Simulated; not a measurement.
# RbZnCl3 (model structure): what the settings do to the optical spectrum

Aim: to see which settings the spectrum of RbZnCl3 (model structure) depends on, and what each costs. The structure is a model built here, which may or may not match a known phase. It was built so: All Cd replaced by Zn and Cs replaced by Rb in the Pm-3m structure of CsCdCl3.

Main program and level: unnamed code; DFT, PBE, plane-wave PAW, default files, scalar-relativistic, independent-particle optical response without local fields.

Report form: the programs' logs are mostly left out.

## Step 1: Set-up

Symmetry: Pm-3m, No. 221, cubic system. Conventional cell: a = 4.890 Å, b = 4.890 Å, c = 4.890 Å, α = 90.00°, β = 90.00°, γ = 90.00°. Nearest to Rb lie 12 Cl at 3.46 Å. Nearest to Zn lie 6 Cl at 2.44 Å. Cl has 2 Zn at 2.44 Å and 4 Rb at 3.46 Å nearest. All Cd replaced by Zn and Cs replaced by Rb in the Pm-3m structure of CsCdCl3. Farther neighbours and most contacts between anions are not listed.

## Step 2: Relaxation

Spectra hang on bond lengths, so the cell is first brought to its minimum.

This step: DFT, PBE, plane-wave PAW, default files, scalar-relativistic, relaxation.

File input.yaml:

```yaml
crystal:
  lattice:
    - [4.88979827, 0.0, 0.0]
    - [0.0, 4.88979827, 0.0]
    - [0.0, 0.0, 4.88979827]
  atoms:
    - { symbol: Rb, position: [0.0, 0.0, 0.0] }
    - { symbol: Zn, position: [0.5, 0.5, 0.5] }
    - { symbol: Cl, position: [0.5, 0.5, 0.0] }
    - { symbol: Cl, position: [0.5, 0.0, 0.5] }
    - { symbol: Cl, position: [0.0, 0.5, 0.5] }
kpoints:
  mp_grid: { grid: [5, 5, 5] }
scf:
  occupations: { method: fermi_dirac, width: 0.05 }
hamiltonian:
  xc: pbe
  pseudopotentials: { kind: paw }
output:
  forces: true
  stress: true
relax:
  f_tol: 0.02
  max_steps: 50
  cell: {}
```

Run with:

```sh
> dft run input.yaml --threads 4 --pin off --max-ram 8192MiB --backend cpu --events-out ev --progress --plain --runs-dir out
```

Elapsed: 2.4 s, on 4 threads of Intel Xeon Platinum 8488C (Sapphire Rapids), shared host; peak memory 0.5 GiB.

Relaxation path:

| step | energy less that of the first step (eV) | largest force component (eV/Å) | pressure (GPa) | volume (Å³) |
| --- | --- | --- | --- | --- |
| 1 | 0.0000 | 0.0000 | 2.98 | 116.92 |
| 2 | -0.0639 | 0.0000 | 1.02 | 122.22 |
| 3 | -0.0738 | 0.0000 | 0.12 | 125.18 |
| 4 | -0.0739 | 0.0000 | 0.01 | 125.57 |
| 5* | -0.0753 | 0.0000 | 0.01 | 125.57 |

Relaxation steps marked * repeat the geometry before them on a plane-wave basis chosen anew for their cell, so energy and pressure can jump there.

The run keeps the 48 symmetry operations that it works with, so distortions that break them were not tested.

| conventional cell, symmetrised | before | after | change |
| --- | --- | --- | --- |
| a (Å) | 4.890 | 5.008 | +2.4 % |
| b (Å) | 4.890 | 5.008 | +2.4 % |
| c (Å) | 4.890 | 5.008 | +2.4 % |
| volume (Å³/atom) | 23.38 | 25.11 | +7.4 % |

The relaxation ends with a pressure of 0.01 GPa.

## Step 3: Spectrum

The spectrum is a sum over vertical transitions between filled and empty bands at the fixed density, so many empty bands are needed.

This step: DFT, PBE, plane-wave PAW, default files, scalar-relativistic, independent-particle optical response without local fields.

File input.yaml:

```yaml
crystal:
  lattice:
    - [5.0076526039, 0.0, 0.0]
    - [0.0, 5.0076526039, 0.0]
    - [0.0, 0.0, 5.0076526039]
  atoms:
    - { symbol: Rb, position: [0.0, 0.0, 0.0] }
    - { symbol: Zn, position: [0.5, 0.5, 0.5] }
    - { symbol: Cl, position: [0.5, 0.5, 0.0] }
    - { symbol: Cl, position: [0.5, 0.0, 0.5] }
    - { symbol: Cl, position: [0.0, 0.5, 0.5] }
kpoints:
  mp_grid: { grid: [5, 5, 5] }
scf:
  occupations: { method: fixed }
hamiltonian:
  xc: pbe
  pseudopotentials: { kind: paw }
output:
  optics:
    e_range: [0, 22]
    de: 0.05
    sigma: 0.15
    nscf_kmesh: { grid: [6, 6, 6] }
    bands: { spectra_wanted_up_to: 22 }
```

It took 15 s on 4 threads; peak memory 1.1 GiB.

Numbers from this step:

- electronic dielectric constant ε∞, mean over x, y and z (by symmetry where fewer were run): 3.886
- absorption onset, first axis (α over 10⁴ cm⁻¹, or the direct gap if that lies higher): 1.844 eV
- main peak of Im epsilon, first axis: 9.335 eV
- photocurrent from vertical transitions in a film 500 nm thick on a perfect mirror (two passes), AM1.5G, no front reflection, all carriers collected: 17.81 mA/cm²
- least direct gap on the mesh: 1.809 eV
- bands summed: 86
- spectra valid up to: 32.00 eV
- program's estimate of the k-sum error in Im epsilon: 0.04 %
- electrons in the f-sum: 28.85

The Im ε, any direction has structure finer than the step of the table below, so its rows give means over 1 eV, whole bins alone (the curve runs from 0 to 22 eV). Peaks (eV: height): 5.5: 2.83, 9.3: 5.04, 11.9: 3.69, 17.4: 2.15.

The Im ε, any direction by photon energy; means over each step:

photon energy (eV), Im ε, any direction and a bar:
```
        1       0.00 
        2       0.39 ###
        3       0.73 #####
        4       0.88 ######
        5       2.20 ###############
        6       2.47 #################
        7       2.44 #################
        8       3.50 ########################
        9       4.39 ##############################
       10       3.40 #######################
       11       2.60 ##################
       12       3.22 ######################
       13       1.93 #############
       14       1.36 #########
       15       1.35 #########
       16       1.70 ############
       17       2.01 ##############
       18       1.70 ############
       19       1.11 ########
       20       0.92 ######
       21       0.49 ###
```

## Step 4: Sum at the mesh points, 6×6×6

How good is the plain sum over mesh points?

input.yaml: that of step 3 with these lines changed.

```diff
@@ -24,2 +24,3 @@
     nscf_kmesh: { grid: [6, 6, 6] }
+    kdotp_interpolation: "off"
     bands: { spectra_wanted_up_to: 22 }
```

Run time: 5.3 s. Hardware: 4 threads; peak memory 0.57 GiB; 18 s of CPU time.

This step gave:

| Property | Result |
| --- | --- |
| electronic dielectric constant ε∞, mean over x, y and z (by symmetry where fewer were run) | 3.897 |
| spectra valid up to | 32.01 eV |

The sum runs over mesh points 0.21 Å⁻¹ apart with no interpolation, so peaks are partly noise of the mesh and static values carry its error.

The Im ε has structure finer than the step of the table below, so its rows give means over 0.5 eV, whole bins alone (the curve runs from 0 to 22 eV). Peaks (eV: height): base run 5.55: 2.83, 9.35: 5.04, 11.90: 3.69, 17.45: 2.15; sum at the mesh points, 6×6×6 5.60: 3.35, 7.10: 4.03, 7.85: 3.81, 8.60: 4.73, 9.15: 5.13, 10.05: 4.25, 12.00: 3.76.

The runs together. Table of Im ε by photon energy; means over each step:

| photon energy (eV) | base run | sum at the mesh points, 6×6×6 |
| --- | --- | --- |
| 1.0 | 0 | 0 |
| 1.5 | 0.0109 | 0.112 |
| 2.0 | 0.427 | 0.273 |
| 2.5 | 0.686 | 0.656 |
| 3.0 | 0.732 | 1.17 |
| 3.5 | 0.771 | 0.222 |
| 4.0 | 0.844 | 1.09 |
| 4.5 | 1.26 | 1.22 |
| 5.0 | 2.27 | 2.51 |
| 5.5 | 2.78 | 2.61 |
| 6.0 | 2.46 | 2.20 |
| 6.5 | 2.25 | 2.53 |
| 7.0 | 2.41 | 2.84 |
| 7.5 | 2.73 | 2.20 |
| 8.0 | 3.50 | 3.38 |
| 8.5 | 4.08 | 4.30 |
| 9.0 | 4.31 | 4.49 |
| 9.5 | 4.40 | 4.04 |
| 10.0 | 3.42 | 3.78 |
| 10.5 | 2.80 | 2.57 |
| 11.0 | 2.64 | 2.57 |
| 11.5 | 2.67 | 2.85 |
| 12.0 | 3.59 | 3.43 |
| 12.5 | 2.42 | 2.57 |
| 13.0 | 1.95 | 1.78 |
| 13.5 | 1.53 | 1.66 |
| 14.0 | 1.29 | 1.32 |
| 14.5 | 1.45 | 1.32 |
| 15.0 | 1.33 | 1.37 |
| 15.5 | 1.34 | 1.44 |
| 16.0 | 1.70 | 1.51 |
| 16.5 | 2.02 | 2.16 |
| 17.0 | 1.95 | 1.88 |
| 17.5 | 2.01 | 2.01 |
| 18.0 | 1.59 | 1.61 |
| 18.5 | 1.65 | 1.57 |
| 19.0 | 1.03 | 1.17 |
| 19.5 | 0.878 | 0.808 |
| 20.0 | 1.01 | 0.946 |
| 20.5 | 0.612 | 0.729 |
| 21.0 | 0.503 | 0.454 |
| 21.5 | 0.414 | 0.418 |

ε∞ goes from 3.89 to 3.90 and the least direct gap stays at 1.81 eV, in 36 % of the base run's time.

## Step 5: Norm-conserving files

The geometry of step 3 again, with the potentials and the cutoff changed.

Another family of potentials for the same physics.

This step: DFT, PBE, plane waves, norm-conserving files, scalar-relativistic, independent-particle optical response without local fields.

input.yaml: that of step 4 with these lines changed.

```diff
@@ -17,3 +17,3 @@
   xc: pbe
-  pseudopotentials: { kind: paw }
+  pseudopotentials: { kind: nc }
 output:
@@ -24,3 +24,2 @@
     nscf_kmesh: { grid: [6, 6, 6] }
-    kdotp_interpolation: "off"
     bands: { spectra_wanted_up_to: 22 }
```

The cutoff isn't typed and follows the default for these files.

It took 38 s on 4 threads; peak memory 2.2 GiB; 2.5 min of CPU time.

This step gave:

```
absorption onset, first axis (α over 10⁴ cm⁻¹, or the direct gap if that lies higher)                                                               : 1.846 eV
main peak of Im epsilon, first axis                                                                                                                 : 9.338 eV
photocurrent from vertical transitions in a film 500 nm thick on a perfect mirror (two passes), AM1.5G, no front reflection, all carriers collected : 17.75 mA/cm²
least direct gap on the mesh                                                                                                                        : 1.810 eV
bands summed                                                                                                                                        : 89
spectra valid up to                                                                                                                                 : 31.99 eV
program's estimate of the k-sum error in Im epsilon                                                                                                 : 0.05 %
electrons in the f-sum                                                                                                                              : 29.64
```

The runs together. Im ε against photon energy; read off at these points:

| photon energy (eV) | base run | norm-conserving files |
| --- | --- | --- |
| 1.50 | 3.7e-4 | 3.4e-4 |
| 2.00 | 0.475 | 0.471 |
| 2.50 | 0.691 | 0.686 |
| 3.00 | 0.732 | 0.726 |
| 3.50 | 0.770 | 0.762 |
| 4.00 | 0.840 | 0.829 |
| 4.50 | 1.22 | 1.20 |
| 5.00 | 2.30 | 2.26 |
| 5.50 | 2.82 | 2.80 |
| 6.00 | 2.46 | 2.48 |
| 6.50 | 2.27 | 2.26 |
| 7.00 | 2.42 | 2.42 |
| 7.50 | 2.73 | 2.71 |
| 8.00 | 3.52 | 3.54 |
| 8.50 | 4.23 | 4.26 |
| 9.00 | 4.19 | 4.19 |
| 9.35 | 5.04 | 5.05 |
| 9.50 | 4.53 | 4.56 |
| 10.00 | 3.57 | 3.59 |
| 10.50 | 2.79 | 2.80 |
| 11.00 | 2.75 | 2.79 |
| 11.50 | 2.55 | 2.57 |
| 11.90 | 3.69 | 3.71 |
| 12.00 | 3.68 | 3.71 |
| 12.50 | 2.31 | 2.33 |
| 13.00 | 1.96 | 1.99 |
| 13.50 | 1.52 | 1.55 |
| 14.00 | 1.26 | 1.28 |
| 14.50 | 1.50 | 1.53 |
| 15.00 | 1.35 | 1.36 |
| 15.50 | 1.33 | 1.35 |
| 16.00 | 1.70 | 1.72 |
| 16.50 | 2.01 | 2.04 |
| 17.00 | 1.89 | 1.91 |
| 17.50 | 2.14 | 2.18 |
| 18.00 | 1.54 | 1.57 |
| 18.50 | 1.64 | 1.67 |
| 19.00 | 0.979 | 1.01 |
| 19.50 | 0.867 | 0.888 |
| 20.00 | 1.04 | 1.06 |
| 20.50 | 0.581 | 0.597 |
| 21.00 | 0.512 | 0.524 |
| 21.50 | 0.401 | 0.412 |
| 22.00 | 0.457 | 0.471 |

ε∞ goes from 3.89 to 3.90, the least direct gap stays at 1.81 eV, the onset hardly moves (1.844 to 1.846 eV) and the main peak stays at 9.34 eV, at 2.6 times the base run's time.

## Step 6: All-electron LAPW

The same functional with all electrons and no frozen core.

This step: DFT, PBE, all-electron LAPW, scalar-relativistic, independent-particle optical response without local fields.

input.yaml: that of step 5 with these lines changed.

```diff
@@ -17,3 +17,3 @@
   xc: pbe
-  pseudopotentials: { kind: nc }
+  pseudopotentials: { kind: all_electron, lapw: {} }
 output:
```

Elapsed: 30 s, on 4 threads; peak memory 1 GiB; 1.9 min of CPU time.

This step gave:

| Property | Result |
| --- | --- |
| electronic dielectric constant ε∞, mean over x, y and z (by symmetry where fewer were run) | 3.878 |
| bands summed | 137 |
| spectra valid up to | 40.84 eV |
| electrons in the f-sum | 35.08 |

The sum runs over mesh points 0.21 Å⁻¹ apart with no interpolation, so peaks are partly noise of the mesh and static values carry its error.

The Im ε has structure finer than the step of the table below, so its rows give means over 0.5 eV, whole bins alone (the curve runs from 0 to 22 eV). Peaks (eV: height): base run 5.55: 2.83, 9.35: 5.04, 11.90: 3.69, 17.45: 2.15; all-electron LAPW 5.60: 3.36, 7.10: 4.00, 7.85: 3.80, 8.60: 4.74, 9.15: 5.13, 10.05: 4.26, 12.00: 3.76.

The runs together. Im ε against photon energy; means over each step:

| photon energy (eV) | base run | all-electron LAPW |
| --- | --- | --- |
| 1.0 | 0 | 0 |
| 1.5 | 0.0109 | 0.109 |
| 2.0 | 0.427 | 0.275 |
| 2.5 | 0.686 | 0.652 |
| 3.0 | 0.732 | 1.17 |
| 3.5 | 0.771 | 0.226 |
| 4.0 | 0.844 | 1.08 |
| 4.5 | 1.26 | 1.21 |
| 5.0 | 2.27 | 2.51 |
| 5.5 | 2.78 | 2.60 |
| 6.0 | 2.46 | 2.21 |
| 6.5 | 2.25 | 2.53 |
| 7.0 | 2.41 | 2.84 |
| 7.5 | 2.73 | 2.20 |
| 8.0 | 3.50 | 3.38 |
| 8.5 | 4.08 | 4.30 |
| 9.0 | 4.31 | 4.49 |
| 9.5 | 4.40 | 4.05 |
| 10.0 | 3.42 | 3.79 |
| 10.5 | 2.80 | 2.57 |
| 11.0 | 2.64 | 2.57 |
| 11.5 | 2.67 | 2.84 |
| 12.0 | 3.59 | 3.43 |
| 12.5 | 2.42 | 2.57 |
| 13.0 | 1.95 | 1.78 |
| 13.5 | 1.53 | 1.67 |
| 14.0 | 1.29 | 1.32 |
| 14.5 | 1.45 | 1.32 |
| 15.0 | 1.33 | 1.37 |
| 15.5 | 1.34 | 1.44 |
| 16.0 | 1.70 | 1.51 |
| 16.5 | 2.02 | 2.16 |
| 17.0 | 1.95 | 1.88 |
| 17.5 | 2.01 | 2.01 |
| 18.0 | 1.59 | 1.61 |
| 18.5 | 1.65 | 1.57 |
| 19.0 | 1.03 | 1.17 |
| 19.5 | 0.878 | 0.808 |
| 20.0 | 1.01 | 0.946 |
| 20.5 | 0.612 | 0.729 |
| 21.0 | 0.503 | 0.452 |
| 21.5 | 0.414 | 0.418 |

ε∞ goes from 3.89 to 3.88 and the least direct gap stays at 1.81 eV, at 2.0 times the base run's time. This run lacks the estimate for the higher bands; the summed bands alone gave 3.86 in the other. Part of this change is the error of a sum at mesh points without interpolation, not the method.

## Step 7: Cost and result

Times are for 4 threads of Intel Xeon Platinum 8488C (Sapphire Rapids), shared host. The runs compared:

| no. | run | electronic dielectric constant ε∞, mean over x, y and z (by symmetry where fewer were run) | least direct gap on the mesh (eV) | time | memory (GiB) |
| --- | --- | --- | --- | --- | --- |
| 1 | spectrum | 3.886 | 1.809 | 15 s | 1.1 |
| 2 | sum at the mesh points, 6×6×6 (k not converged) | 3.897 | 1.809 | 5.3 s | 0.57 |
| 3 | norm-conserving files | 3.897 | 1.810 | 38 s | 2.2 |
| 4 | all-electron LAPW (k not converged) | 3.878 | 1.810 | 30 s | 1.0 |

## Step 8: Outcome

```yaml
electronic_dielectric_constant_eps_infinity_mean_over_x_y_and_z_by_symmetry_where_fewer_were_run_independent_particles: 3.89
absorption_onset_first_axis_alpha_over_1e4_cm_minus1_or_the_direct_gap_if_that_lies_higher: 1.84 eV
main_peak_of_im_epsilon_first_axis: 9.34 eV
photocurrent_from_vertical_transitions_in_a_film_500_nm_thick_on_a_perfect_mirror_two_passes_am1p5g_no_front_reflection_all_carriers_collected: 17.8 mA/cm²
```

**Reading.** ε∞ changes by under 1 % in “all-electron LAPW, against the summed bands alone”, “norm-conserving files” and “sum at the mesh points, 6×6×6”. The absorption coefficient passes 10⁴ cm⁻¹ at 1.84 eV, inside the visible range. Excitons and phonon-assisted transitions are missing, and so are local fields; PBE gaps are as a rule too small, which pulls the onset down and ε∞ up. In the base run ε includes the program's bounded estimate of what the bands above those summed add.

[Logs are printed without paths, hosts, clocks, repeated set-up lines and the standing remarks that a program may print on its own settings, such as how far it seeks lower states.]

[Hosts, paths, dates, database ids (printed as entryN), source tags and the programs' standing remarks are cut or masked in the printed files.]
